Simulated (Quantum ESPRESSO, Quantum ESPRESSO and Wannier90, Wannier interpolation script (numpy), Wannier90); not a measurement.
# Strain and the Hall conductivities of Nb

How sensitive is the Hall response of Nb to the lattice?

Method: PBE, plane waves, spinors with spin–orbit coupling; Wannier interpolation, in Quantum ESPRESSO and Wannier90.

The database entry behind the starting cell differs from later determinations by our own check (about 0.8 % long, hydrogen-cycled sample), so it need not match the best structure at ambient conditions.

## (1) Starting point

The structure is cubic, space group Im-3m (No. 229). The conventional cell has a = 3.328 Å, b = 3.328 Å, c = 3.328 Å, α = 90.00°, β = 90.00°, γ = 90.00°. Nb has 8 Nb at 2.88 Å nearest.

The cell is taken from the Crystallography Open Database. 

## (2) SCF on spinors, Quantum ESPRESSO

A spin Hall current needs spin–orbit coupling here, so the states are spinors from the start. The run fixes the density and the energy scale for the windows of the Wannier step.

File scf.in:

```
&control
  calculation = 'scf', prefix = 'w', outdir = './tmp', pseudo_dir = './pseudo'
/
&system
  ibrav = 0, nat = 1, ntyp = 1
  ecutwfc = 70
  occupations = 'smearing', smearing = 'fd', degauss = 0.003675
  nbnd = 29
  noncolin = .true., lspinorb = .true.
/
&electrons
  conv_thr = 1e-09, mixing_beta = 0.4, mixing_mode = 'plain', electron_maxstep = 100
/
CELL_PARAMETERS angstrom
 -1.66395000 1.66395000 1.66395000
 1.66395000 -1.66395000 1.66395000
 1.66395000 1.66395000 -1.66395000
ATOMIC_SPECIES
 Nb 1.0 Nb.upf
ATOMIC_POSITIONS crystal
 Nb 0.00000000 0.00000000 0.00000000
K_POINTS automatic
 9 9 9 0 0 0
```

Launch:

```console
OMP_NUM_THREADS=1 mpirun -n 4 pw.x -nk 4 -in scf.in > scf.out
```

Log:

```text
[excerpt: banner, timings and solver notes left out]
Program PWSCF v.7.5 starts
     bravais-lattice index     =            0
     lattice parameter (alat)  =       5.4463  a.u.
     unit-cell volume          =     124.3591 (a.u.)^3
     number of atoms/cell      =            1
     number of atomic types    =            1
     number of electrons       =        13.00
     number of Kohn-Sham states=           29
[...]
Called by electrons:
     Called by c_bands:
     Called by *egterg:
     Called by h_psi:
                                        0.00s GPU  (     297 calls)
     General routines
     Parallel routines
=------------------------------------------------------------------------------=
   JOB DONE.
=------------------------------------------------------------------------------=
=------------------------------------------------------------------------------=
   JOB DONE.
=------------------------------------------------------------------------------=
[key lines of the parts left out:]
!    total energy              =    -124.57226050 Ry
the Fermi energy is    17.5265 ev
convergence has been achieved in   8 iterations
```

Wall time 7.6 s (4 MPI ranks of Arm Neoverse V2, shared host); 30 s of CPU time.

Numbers from this step:

| Item | Value |
| --- | --- |
| Fermi energy | 17.53 eV |

The run, held to time reversal, converged; its Fermi energy lies at 17.53 eV on this program's zero.

## (3) States on the Wannier mesh

This interface needs every point of a uniform mesh, without symmetry, and many empty states for the outer window.

File nscf.in:

```
&control
  calculation = 'nscf', prefix = 'w', outdir = './tmp', pseudo_dir = './pseudo', verbosity = 'low'
/
&system
  ibrav = 0, nat = 1, ntyp = 1
  ecutwfc = 70
  occupations = 'smearing', smearing = 'fd', degauss = 0.003675
  nbnd = 46
  noncolin = .true., lspinorb = .true.
  nosym = .true., noinv = .true.
/
&electrons
  conv_thr = 1e-09, mixing_beta = 0.4, mixing_mode = 'plain', electron_maxstep = 100, diago_full_acc = .true.
/
CELL_PARAMETERS angstrom
 -1.66395000 1.66395000 1.66395000
 1.66395000 -1.66395000 1.66395000
 1.66395000 1.66395000 -1.66395000
ATOMIC_SPECIES
 Nb 1.0 Nb.upf
ATOMIC_POSITIONS crystal
 Nb 0.00000000 0.00000000 0.00000000
K_POINTS crystal
216
 0.0000000000 0.0000000000 0.0000000000 0.00462963
 0.0000000000 0.0000000000 0.1666666667 0.00462963
 0.0000000000 0.0000000000 0.3333333333 0.00462963
 ... (the rest of the uniform mesh)
```

Launch:

```console
OMP_NUM_THREADS=1 mpirun -n 4 pw.x -nk 4 -in nscf.in > nscf.out
```

Log:

```text
[excerpt: banner, timings and solver notes left out]
[banner, memory and clock lines left out]
     bravais-lattice index     =            0
     lattice parameter (alat)  =       5.4463  a.u.
     unit-cell volume          =     124.3591 (a.u.)^3
     number of atoms/cell      =            1
     number of atomic types    =            1
     number of electrons       =        13.00
     number of Kohn-Sham states=           46
     kinetic-energy cutoff     =      70.0000  Ry
     charge density cutoff     =     280.0000  Ry
[...]
Dense  grid:     9909 G-vectors     FFT dimensions: (  30,  30,  30)
     The potential is recalculated from file :
     ./tmp/w.save/charge-density
     Starting wfcs are   20 randomized atomic wfcs +   26 random wfcs
     Band Structure Calculation
     End of band structure calculation
     Number of k-points >= 100: set verbosity='high' to print the bands.
     the Fermi energy is    17.5909 ev
     (compare with:    17.5265 eV, computed in scf)
     XML data file, pseudopotentials, collected wavefunctions
                                        0.00s GPU  (    1908 calls)
                                        0.00s GPU  (    1908 calls)
```

Run time: 63 s. Hardware: 4 MPI ranks; 4.2 min of CPU time.

## (4) Overlaps, projections and spin matrices

Overlaps between neighbouring points give spreads and the position operator; the spin matrices serve the spin current.

File pw2wan.in:

```
&inputpp
  outdir = './tmp', prefix = 'w', seedname = 'w'
  write_mmn = .true., write_amn = .true., write_spn = .true., spn_formatted = .true.
/
```

Launch:

```console
OMP_NUM_THREADS=1 mpirun -n 4 pw2wannier90.x -in pw2wan.in > pw2wannier90.out
```

Log:

```text
[excerpt: banner, timings and solver notes left out]
[banner, memory and clock lines left out]
     Reading nscf_save data
     ./tmp/w.save/
     IMPORTANT: XC functional enforced from input :
     Exchange-correlation= PBE
                           (   1   4   3   4   0   0   0)
     Any further DFT definition will be discarded
     Please, verify this is what you really want
     Reading collected, re-writing distributed wavefunctions
      Spin CASE ( non-collinear )
  Wannier mode is: standalone
  -----------------
  *** Reading nnkp
  -----------------
[...]
0.000000    0.000000    0.000000  1  1  1    1.000000
[... cut ...]
  *** Compute  A projections
  Number of local k points =      216
  AMN calculated
  ---------------
  *** Compute  M
  ---------------
  Number of local k points =      216
  MMN calculated
  ------------------
  *** Compute  Spin
  ------------------
  Number of local k points =      216
  SPIN calculated
  *** Orbital terms are not computed
  *** SHC terms are not computed
  ----------------
  *** Write bands
  ----------------
  *** Plot info is not printed
  *** Parity info is not printed
  ------------
  *** Stop pp
  ------------
     Internal routines:
     Internal routines:
```

It took 23 s on 4 MPI ranks; 90 s of CPU time.

## (5) Wannier90

Wannier90 first disentangles the subspace, then fixes the gauge.

File w.win:

```
num_wann = 18
num_bands = 38
exclude_bands = 1-8
dis_win_max = 55.27
dis_froz_max = 20.53
dis_num_iter = 200
dis_conv_tol = 1e-7
dis_mix_ratio = 0.8
num_iter = 200
conv_tol = 1e-6
conv_window = 4
num_print_cycles = 50
guiding_centres = true
spinors = true
spn_formatted = true
write_u_matrices = true
begin projections
f=0.000000,0.000000,0.000000:s;p;d
end projections
begin unit_cell_cart
ang
 -1.66395000 1.66395000 1.66395000
 1.66395000 -1.66395000 1.66395000
 1.66395000 1.66395000 -1.66395000
end unit_cell_cart
begin atoms_frac
Nb 0.00000000 0.00000000 0.00000000
end atoms_frac
mp_grid = 6 6 6
begin kpoints
 0.0000000000 0.0000000000 0.0000000000
 0.0000000000 0.0000000000 0.1666666667
 0.0000000000 0.0000000000 0.3333333333
 ... (the rest of the uniform mesh)
end kpoints
```

Launch:

```console
OMP_NUM_THREADS=1 mpirun -n 4 wannier90.x w > wannier90.out
```

Log:

```text
[excerpt: banners, tables of k-points and intermediate centres left out]
                                    SYSTEM
                                    ------
                              Lattice Vectors (Ang)
                    a_1    -1.663950   1.663950   1.663950
                    a_2     1.663950  -1.663950   1.663950
                    a_3     1.663950   1.663950  -1.663950
                   Unit Cell Volume:      18.42811  (Ang^3)
                        Reciprocal-Space Vectors (Ang^-1)
                    b_1     0.000000   1.888033   1.888033
[...]
 All done: wannier90 exiting
```

Read from the output:

| Quantity | Value |
| --- | --- |
| gauge-invariant spread | 18.29 Å² |
| diagonal spread | 0.004406 Å² |
| off-diagonal spread | 3.348 Å² |
| total spread | 21.64 Å² |

Interpolated by postw90 (geninterp) along a path through the zone, the model misses the run's bands near the Fermi energy by 15 meV r.m.s. (62 meV at most).

## (6) Berry-phase sums

Now the model is summed over the zone. Several meshes show the convergence; the finer ones use the symmetry of the state to skip equivalent points.

A script takes Wannier90's subspace and gauge as they are, with no iterations of its own, and reads the exact spin matrices. Pairs of states closer than 0.02 eV are damped in the spin and orbital sums (the key broadening serves the optics alone). Meshes are rounded to multiples of the Wannier mesh, and the results are averaged over the point group, which imposes its zeros and equalities. 

File berry.in:

```
seed = w
model = wannier90
reduce_mesh = true
fermi_energy = 17.52648
temperature = 300
threads = 4
electrons = 5
meshes = 42 42 42  90 90 90  132 132 132
outer_window = 11.46 55.27
frozen_window = 11.46 20.53
broadening = 0.1
```

Launch:

```console
python berry.py berry.in
```

Log:

```text
Wannier interpolation of Berry-phase quantities

 bands 38, functions 18, k-points 216 (6 6 6), neighbours 12
 states in the outer window: 30 to 36; frozen: 4 to 10
 subspace: Omega_I = 18.2896 A^2 [...]; least singular value of the projections 4.42e-02; [...]; share on the trial orbitals 0.9693
 total spread 21.6417 A^2
   n      centre (A)                     spread (A^2)
   1   -0.0005   -0.8862    0.0000     1.2817
   2    0.8862    0.0000    0.0000     1.2818
   3    0.0000    0.0000    0.8862     1.2817
   4    0.0000    0.0000    0.8862     1.2817
   5    0.8862   -0.0005    0.0000     1.2817
   6   -0.8862    0.0000    0.0000     1.2817
[...]
sums are averaged over 96 operations of the point group (48 with time reversal)
 Fermi level of the model for 5 electrons at 300 K: 17.5190 eV (-8 meV from the typed one)
 model ready after 3 s

 anomalous Hall conductivity at the Fermi level (S/cm)
   mesh            T = 0: yz          zx          xy    |  T: yz          zx          xy       seconds   points summed
   42   42   42          0.0         0.0         0.0  |         0.0         0.0         0.0       9.5     74088
   90   90   90          0.0         0.0         0.0  |         0.0         0.0         0.0       3.4     25920
  132  132  132          0.0         0.0         0.0  |         0.0         0.0         0.0       9.1     70848
 mesh 42 42 42: spin Hall z:xy x:yz y:zx     -71.4     -71.4     -71.4; orbital    4351.2    4351.2    4351.2; Nernst   0.000   0.000   0.000
 mesh 90 90 90: spin Hall z:xy x:yz y:zx     -70.7     -70.7     -70.7; orbital    4349.1    4349.1    4349.1; Nernst   0.000   0.000   0.000
 mesh 132 132 132: spin Hall z:xy x:yz y:zx     -71.0     -71.0     -71.0; orbital    4349.8    4349.8    4349.8; Nernst   0.000   0.000   0.000
 largest part removed by the averaging on the shifted mesh 42 42 42 (noise of model and mesh): ahc 0, shc 2, ohc 19

 at the Fermi level, T = 300 K: states below 5.000, density of states 1.541 /eV a cell
[...]
plasma energies xx yy zz (eV):    8.868    8.868    8.868
[...]
spin Hall conductivity ((hbar/e) S/cm); rows current, columns field
   x         0.0        0.0        0.0
             0.0        0.0      -71.0
             0.0       71.0        0.0
   y         0.0        0.0       71.0
             0.0        0.0        0.0
           -71.0        0.0        0.0
   z         0.0      -71.0        0.0
            71.0        0.0        0.0
             0.0        0.0        0.0
 orbital (atom-centred) Hall conductivity ((hbar/e) S/cm); rows current, columns field
   x         0.0        0.0        0.0
             0.0        0.0     4349.8
             0.0    -4349.8        0.0
   y         0.0        0.0    -4349.8
             0.0        0.0        0.0
          4349.8        0.0        0.0
   z         0.0     4349.8        0.0
         -4349.8        0.0        0.0
             0.0        0.0        0.0
[...]
done after 25 s
```

The job ended after 26 s (4 threads; peak memory 0.33 GiB).

The model follows the run's bands within 1.5 eV of the Fermi energy to 15 meV r.m.s. and 62 meV at worst, inside the 50 and 400 meV that were set as limits.

On the meshes from coarse to fine the spin Hall component z:xy at 300 K reads -71, -71 and -71 (hbar/e) S/cm. The last step changes it by under 1 %, so at the Fermi energy the sum has settled for this model.

T = 300 K, mesh [132, 132, 132]. Spin Hall conductivity, z:xy = x:yz = y:zx against shift of the Fermi energy, zero at the neutral filling:

| shift of the Fermi energy (eV) | spin Hall conductivity, z:xy = x:yz = y:zx ((hbar/e) S/cm) |
| --- | --- |
| -1.50 | 456 |
| -1.40 | 200 |
| -1.35 | 97.8 |
| -1.25 | -18.9 |
| -1.20 | -54.9 |
| -1.10 | -127 |
| -1.00 | -219 |
| -0.95 | -260 |
| -0.85 | -331 |
| -0.75 | -370 |
| -0.70 | -338 |
| -0.60 | -332 |
| -0.55 | -462 |
| -0.45 | -501 |
| -0.35 | -209 |
| -0.30 | -149 |
| -0.20 | -90.2 |
| -0.10 | -70.3 |
| -0.05 | -68.4 |
| 0.00 | -71 |
| 0.05 | -79.3 |
| 0.10 | -95.7 |
| 0.20 | -169 |
| 0.30 | -273 |
| 0.35 | -289 |
| 0.45 | -343 |
| 0.55 | -382 |
| 0.60 | -376 |
| 0.70 | -353 |
| 0.75 | -342 |
| 0.85 | -326 |
| 0.95 | -314 |
| 1.00 | -309 |
| 1.10 | -300 |
| 1.20 | -285 |
| 1.25 | -278 |
| 1.35 | -270 |
| 1.40 | -266 |
| 1.50 | -260 |

## (7) SCF on spinors, Quantum ESPRESSO

The cell is changed (volume strain -0.060, counted from the unstrained cell), and the chain is run anew.

The cell differs from the one that the last finished run ended in (a 2.882 → 2.823 Å, b 2.882 → 2.823 Å, c 2.882 → 2.823 Å).

scf.in, as its differences from that of step 2:

```diff
@@ -14,5 +14,5 @@
 CELL_PARAMETERS angstrom
- -1.66395000 1.66395000 1.66395000
- 1.66395000 -1.66395000 1.66395000
- 1.66395000 1.66395000 -1.66395000
+ -1.62998231 1.62998231 1.62998231
+ 1.62998231 -1.62998231 1.62998231
+ 1.62998231 1.62998231 -1.62998231
 ATOMIC_SPECIES
```

Launch:

```console
OMP_NUM_THREADS=1 mpirun -n 4 pw.x -nk 4 -in scf.in > scf.out
```

Log:

```text
[excerpt: banner, timings and solver notes left out]
[banner, memory and clock lines left out]
     bravais-lattice index     =            0
     lattice parameter (alat)  =       5.3351  a.u.
     unit-cell volume          =     116.8975 (a.u.)^3
     number of atoms/cell      =            1
     number of atomic types    =            1
     number of electrons       =        13.00
     number of Kohn-Sham states=           29
[...]
The total energy is F=E-TS. E is the sum of the following terms:
     one-electron contribution =     -12.96445981 Ry
     hartree contribution      =      14.42578826 Ry
     xc contribution           =     -26.19588271 Ry
     ewald contribution        =     -99.83546991 Ry
     convergence has been achieved in   8 iterations
     XML data file, charge density, pseudopotentials, collected wavefunctions
                                        0.00s GPU  (     304 calls)
                                        0.00s GPU  (     304 calls)
[key lines of the parts left out:]
!    total energy              =    -124.57082265 Ry
the Fermi energy is    18.8371 ev
```

Wall time 7.3 s (4 MPI ranks); 29 s of CPU time.

Read from the output:

```
Fermi energy : 18.84 eV
```

The run, held to time reversal, converged; its Fermi energy lies at 18.84 eV on this program's zero.

## (8) Subspace and localisation

Wannier90 is run for this member, with up to 200 localisation steps.

w.win, as its differences from that of step 5:

```diff
@@ -3,4 +3,4 @@
 exclude_bands = 1-8
-dis_win_max = 55.27
-dis_froz_max = 20.53
+dis_win_max = 57.78
+dis_froz_max = 21.84
 dis_num_iter = 200
@@ -21,5 +21,5 @@
 ang
- -1.66395000 1.66395000 1.66395000
- 1.66395000 -1.66395000 1.66395000
- 1.66395000 1.66395000 -1.66395000
+ -1.62998231 1.62998231 1.62998231
+ 1.62998231 -1.62998231 1.62998231
+ 1.62998231 1.62998231 -1.62998231
 end unit_cell_cart
```

Launch:

```console
OMP_NUM_THREADS=1 mpirun -n 4 wannier90.x w > wannier90.out
```

Log:

```text
[excerpt: banners, tables of k-points and intermediate centres left out]
                                    SYSTEM
                                    ------
                              Lattice Vectors (Ang)
                    a_1    -1.629982   1.629982   1.629982
                    a_2     1.629982  -1.629982   1.629982
                    a_3     1.629982   1.629982  -1.629982
                   Unit Cell Volume:      17.32242  (Ang^3)
                        Reciprocal-Space Vectors (Ang^-1)
                    b_1     0.000000   1.927378   1.927378
[...]
 All done: wannier90 exiting
```

This step gave:

```yaml
gauge_invariant_spread: 18.06 Å²
diagonal_spread: 0.003241 Å²
off_diagonal_spread: 3.261 Å²
total_spread: 21.32 Å²
```

Interpolated by postw90 (geninterp) along a path through the zone, the model misses the run's bands near the Fermi energy by 19 meV r.m.s. (78 meV at most).

(Continued in part 2 of 2.)

[Logs and program files are shortened in this print: banners, set-up blocks, solver, clock and traceback lines can be left out without a mark of their own.]

[Logs are printed without paths, hosts, clocks, repeated set-up lines and the standing remarks that a program may print on its own settings, such as how far it seeks lower states.]

[Hosts, paths, dates, database ids (printed as entryN), source tags and the programs' standing remarks are cut or masked in the printed files.]

[Where a cell is said to come from a database of computed structures, the database is the Materials Project.]

[Lattice constants of own cells that a recipe calls measured were typed without a cited source.]
